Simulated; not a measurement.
# Si (Fd-3m): C_Si, q = 0, part 2 of 2

Wanted: the geometry of C_Si at charge 0 in Si (Fd-3m), and the states that it brings. We take a cell of 64 host atoms with 1 Si taken out and 1 C put in.

Plane-wave PAW DFT, PBE; relaxation and single points of a defect supercell.

So far: Starting point; Relaxing the atoms, PBE.

### Step 3. Levels and charges at this geometry

Level of this step: plane-wave PAW DFT, PBE; single point of a neutral defect supercell on the structure relaxed with PBE; PAW set soft_1.

The relaxed structure is kept and the sampling changed to a 2×2×2 shifted mesh. This run also reports how far each state near the gap is spread.

The sampling is now a 2×2×2 shifted mesh.

Contents of q0.point/input.yaml:

```yaml
crystal:
  checkpoint: "../q0.relax_smeared.run"
  host: checkpoint
basis:
  ecutwfc: 420
  xc_grid: 2
hamiltonian:
  xc: pbe
  pseudopotentials: { kind: paw, paw: { folder: soft_1 } }
kpoints:
  mp_grid: { grid: [2, 2, 2], shift: [0.5, 0.5, 0.5] }
scf:
  occupations: { method: fermi_dirac, width: 0.01 }
  max_iter: 60
output:
  forces: true
  eigenvalues: true
  charged_corrections:
    epsilon: 12.98
    static_epsilon: 12.98
    defect_position: [0.5, 0.5, 0.5]
  eigenstates: { localisation: true }
  populations: true
  band_densities: [{ bands: [v1, v1] }, { bands: [c1, c1] }]
  write_density: true
  write_potential: true
  volumetric_format: npy
  elf: true
checkpoint:
  read: "../q0.relax_smeared.run"
  write: "../q0.point.run"
  compress: false
  write_wavefunctions: false
  write_every: 100000
```

Launch:

```sh
$ dft run input.yaml --threads 4 --pin off --max-ram 7536MiB --backend cpu --events-out ev --progress --plain --runs-dir out
```

Numbers of over 12 decimals in the logs are rounded to 6 here.

The program printed:

```text
[...]
crystal.checkpoint: the structure is that of <dir>, a `relax` run, at its step 6: its result, under pbe at a charge of 0 e; 64 atoms read, 0 with a starting moment; crystal.structure_sha256 for this input is
[...]
Crystal: 64 atoms, lattice volume = 1309.010 Å³
Basis set: ecut = 420 eV, 25677 PW (Γ), exchange–correlation on 150×150×150 points (8 copies of the dense FFT grid, shifted against one another)
Bands: 192, of which v1, the nominal top of the filled ones, is band 128 counted from 1 (127 counted from 0)
Symmetry: 1 space group operations
[...]
k-points: 4 of 8 (time reversal used)
[...]
SCF iter   7: F=-40305.396698 eV  HF=-40305.396698 eV  |F-HF|=1.17e-7  |Δ(HF+E_count)|=   1.95e-6  Δρ=2.08e-6  dr2=8.39e-8  ethr=3.91e-11  ⟨swp⟩=24.8  Hψ=7123  notcnv=0
SCF 1 converged in 7 iterations: F = -40305.396698 eV  dr2 = 8.39e-8
[...]
SCF converged after 7 iterations
Free energy (F): -40305.396698 eV
[...]
Internal energy: -40305.396698 eV  (E = F + TS)
E sigma→0 (E₀):  -40305.396698 eV
Fermi energy:    6.233616 eV
[...]
--- Forces (eV/Å), atoms counted from 1 ---
  atom   1  Si    -0.00029631    -0.00131412    -0.00044180
  atom   2  Si     0.00269398    -0.00792912    -0.00429783
  [... 9 atoms left out ...]
  atom  12  Si    -0.00228353    -0.00103882     0.03022684
  [... 3 atoms left out ...]
  atom  16  Si     0.00499328     0.00395617    -0.00389286
  [... 6 atoms left out ...]
  atom  23  Si     0.00076384    -0.00403929    -0.00047982
  [... 3 atoms left out ...]
  atom  27  Si     0.00243767    -0.02598681    -0.00130430
  [... 10 atoms left out ...]
  atom  38  Si    -0.00433429     0.00261687     0.00684386
  [... 3 atoms left out ...]
  atom  42  Si    -0.02907861    -0.00068257     0.00115823
  [... 14 atoms left out ...]
  atom  57  C     -0.00017212    -0.00013007    -0.00040960
  atom  58  Si     0.02562600     0.00103443    -0.00084531
  atom  59  Si     0.00133158     0.02746755     0.00100069
  [... 1 atom left out ...]
  atom  61  Si    -0.00215293    -0.00382748    -0.00392023
  [... 3 atoms left out ...]
  max |Σ_I F_I| component: 1.79e-6 eV/Å
--- Band table (eV) ---
[...]
[... further k-points left out ...]
--- Löwdin populations: 64 sites ---
  site symbol       q [e]
     0     Si      3.9621
     1     Si      3.9657
  [... 9 atoms left out ...]
    11     Si      3.9781
  [... 3 atoms left out ...]
    15     Si      3.7319
  [... 6 atoms left out ...]
    22     Si      3.7318
  [... 3 atoms left out ...]
    26     Si      3.9781
  [... 10 atoms left out ...]
    37     Si      3.7319
  [... 3 atoms left out ...]
    41     Si      3.9781
  [... 14 atoms left out ...]
    56      C      4.6967
    57     Si      3.9781
    58     Si      3.9781
  [... 1 atom left out ...]
    60     Si      3.7318
  [... 3 atoms left out ...]
  spilling = 0.009235 (of n_electrons = 256.000000)
--- Band densities, each state counted as filled ---
  window                                       electrons  max residual (eV)  cut levels
  bands: [v1, v1]                               2.000000             1.9e-9           4
  bands: [c1, c1]                               2.000000             2.8e-4           0
```

Wall time 80 s (4 threads of Arm Neoverse V1, shared host); peak memory 4.3 GiB; 5 min of CPU time.

In the SCF lines HF is the Harris–Foulkes energy and dr2 the Hartree energy of the density residual, in eV; the loop may stop once dr2 is under the threshold and the program's other checks hold. Hψ counts applications of the Hamiltonian.

Under PBE at a 2×2×2 shifted mesh the largest force component on this structure is 0.03 eV/Å.

From eigenstates.tsv, first k-point; energies on the run's zero. The participation number counts the atoms that a state is spread over, of 64; bands count from 0.

```tsv
spin	band	energy (eV)	occupation	participation	largest share on	share
both	122	4.895	2.00	55.5	Si53	0.03
both	123	5.156	2.00	52.4	Si1	0.04
both	124	5.156	2.00	52.4	Si1	0.04
both	125	5.246	2.00	54.1	Si29	0.03
both	126	5.661	2.00	61.3	Si41	0.02
both	127	5.661	2.00	61.3	Si25	0.02
both	128	6.799	0.00	50.9	C57	0.04
both	129	6.860	0.00	61.5	Si28	0.02
both	130	6.860	0.00	61.5	Si50	0.03
both	131	7.176	0.00	55.7	Si5	0.03
both	132	7.302	0.00	62.3	Si9	0.02
```

Under PBE at the first k-point of a 2×2×2 shifted mesh, the highest filled state is spread over 61 of 64 atoms, and the lowest empty one, 1.14 eV above it, is spread over 51 of 64 atoms.

Valence electrons by atom (Löwdin), nearest atoms first, with the excess over far atoms of the same element, which can also hold differences between inequivalent host sites (the log counts sites from 0):

```tsv
atom	distance from the centre (Å)	electrons	excess
C57	0.00	4.697	-
Si16	2.03	3.732	-0.231
Si61	2.03	3.732	-0.231
Si23	2.04	3.732	-0.231
Si38	2.04	3.732	-0.231
Si27	3.77	3.978	0.016
Si58	3.77	3.978	0.016
Si42	3.77	3.978	0.016
```

Smooth density of the highest filled band in the ac plane at fractional y = 0.500, through the centre, with atoms of Si and C within 0.45 Å of it.

Ten steps, logarithmic in the rise over the least value, from '0' (0.01 × 1e-3 Å⁻³) to '9' (7.23 × 1e-3 Å⁻³), each cell a mean:
```
6776531001357887788642000245776
7777542123457888888653212356777
6666654445566777776655544456666
3455566677765544445677766665544
1234566778875321124678876665321
0013577667775210013678766764210
0024678767775310124677667875310
2335688878876421135778778876432
5566667667776432245677767766655
7777654445665555555565544456777
7887642123334688875433211246888
6787631001124799986311000246887
7887631011224799986322101246887
8887643234445677765544322356888
6776655556666544445666655556677
4455677777776431235777777776544
1235688778876421135678778876421
0024677657765310024677657775310
0123566678875210013678766664310
2234566778875433334678876665432
4556655566666666666666665556655
6776643334557788887654433456776
7776532112357888888653111246777
5676421001357876687642000135676
```
Columns run along a (10.9 Å), rows up along c (10.9 Å). Atoms in or near the plane, at fractional coordinates: Si at (0.00, 0.00), Si at (0.26, 0.26), Si at (0.00, 0.50), Si at (0.26, 0.74), Si at (0.50, 0.00), Si at (0.74, 0.26), C at (0.50, 0.50), Si at (0.74, 0.74).

Smooth density of the lowest empty band in the ac plane at fractional y = 0.500, through the centre, with atoms of Si and C within 0.45 Å of it.

Ten steps, logarithmic in the rise over the least value, from '0' (0.02 × 1e-2 Å⁻³) to '9' (3.51 × 1e-2 Å⁻³), each cell a mean:
```
5553222210001332232100122222455
5544433221111233322111123343455
3344554321121111111221223455433
1244554322222100011222234555432
2234444323322111111223334444432
2223333212222222222222212333222
1112223212233333333332112322111
0011233223445544445544223322100
0011222224555543345554322222100
2221111234555434334555321111122
3321111234443478863444321101233
2331001234432699984244321001232
2331001234432689984344321101233
3321111234554467653454321111223
1111222224555432235555322222111
0011222223455544445554322222100
0011233213344444444443223322110
1122232111222333333222112322221
2233444323222112211223223443322
2234554323322100011223334555432
1234554322222100011222234555432
4444444321111222221111123444444
5553333211001233332100122333455
5553122210001332232100112212455
```
Columns run along a (10.9 Å), rows up along c (10.9 Å). Atoms in or near the plane, at fractional coordinates: Si at (0.00, 0.00), Si at (0.26, 0.26), Si at (0.00, 0.50), Si at (0.26, 0.74), Si at (0.50, 0.00), Si at (0.74, 0.26), C at (0.50, 0.50), Si at (0.74, 0.74).

Electrostatic potential energy in the ac plane at fractional y = 0.500, through the centre, with atoms of Si and C within 0.45 Å of it. With pseudopotentials it is smooth inside the atoms' cores, unlike the true potential.

Values in eV, 13 rows by 16 columns, each cell a mean:
```
-19  -1   8   9   9   8   4 -17 -19  -1   8   9   9   8   4 -17
  6   7   7   7   7   7   7   6   6   7   7   7   7   7   7   6
  9   8   5 -13 -18  -2   8   9   9   8   3 -16 -17   1   8   9
  9   9   4 -21 -20  -8   7   9   9   8   0 -22 -21  -2   8   9
  8   7   6   2   0   4   5   7   7   5   5   1   0   6   7   8
-13   2   8   9   9   7   5  -2  -5   4   6   8   9   8   5  -9
-19  -6   8   9   9   8   6 -20 -27   3   7   9   9   9   2 -22
 -6   4   7   8   8   6   4   3   1   4   5   8   8   8   6  -3
  9   8   6  -3  -8   3   6   7   8   6   4  -6  -7   5   7   8
  9   9   3 -22 -18 -10   8   9   9   8   0 -22 -21  -3   8   9
  9   8   6  -7 -12   2   8   9   9   8   5  -9 -11   4   8   9
  2   6   7   8   8   7   7   3   2   6   7   8   8   7   6   3
-20  -4   8   9   9   9   3 -20 -20  -4   8   9   9   9   2 -20
```
Columns run along a (10.9 Å; values clipped at the 3rd and 97th percentile), rows up along c (10.9 Å). Atoms in or near the plane, at fractional coordinates: Si at (0.00, 0.00), Si at (0.26, 0.26), Si at (0.00, 0.50), Si at (0.26, 0.74), Si at (0.50, 0.00), Si at (0.74, 0.26), C at (0.50, 0.50), Si at (0.74, 0.74).

### Step 4. Results

```yaml
charge: 0
total_moment: none, the run has no spin polarisation
energy_gained_in_the_first_finished_relaxation_of_this_state_as_set_up: 2.16 eV, from the randomly displaced start
largest_displacement_from_the_ideal_sites: 0.33 Å
neighbours_of_c57: Si 2.03, Si 2.03, Si 2.03, Si 2.03, Si 3.78, Si 3.78, Si 3.78, Si 3.78, Si 3.78, Si 3.78, Si 3.78, Si 3.78, Si 3.78, Si 3.78 Å
move_of_c57_off_its_site: 0.00 Å
highest_filled_state_at_the_first_k_point: spread over 61 of 64 atoms
lowest_empty_state_at_the_first_k_point: 1.14 eV above it, spread over 51 of 64 atoms
```

At charge 0 the cell relaxes by 2.16 eV from its start (a figure that depends in part on that start) in its first finished relaxation; after the last one (PBE) atoms stand up to 0.33 Å from the ideal sites; at the first k-point the highest filled state is spread over 61 of 64 atoms and the lowest empty one lies 1.14 eV above it. place-levels (PBE) holds charge 0 at 0 μB (lowest) and 2 μB (1.11 eV over the lowest). The energy fell by 2.164 eV from the randomly displaced start; against the sites as typed, Si23 ends farthest off, by 0.33 Å, once the mean shift is taken out. What this leaves open: PBE makes the gap too small and tends to spread out bound carriers.

[Logs are printed without paths, hosts, clocks, repeated set-up lines and the standing remarks that a program may print on its own settings, such as how far it seeks lower states.]

[Hosts, paths, dates, database ids (printed as entryN), source tags and the programs' standing remarks are cut or masked in the printed files.]

[A defect's name tells the site on which it was built; relaxed atoms can leave that site.]

[For some hosts the program warned that the k-mesh of the response run may be too coarse for force constants and the static dielectric constant; such warnings are not shown here.]
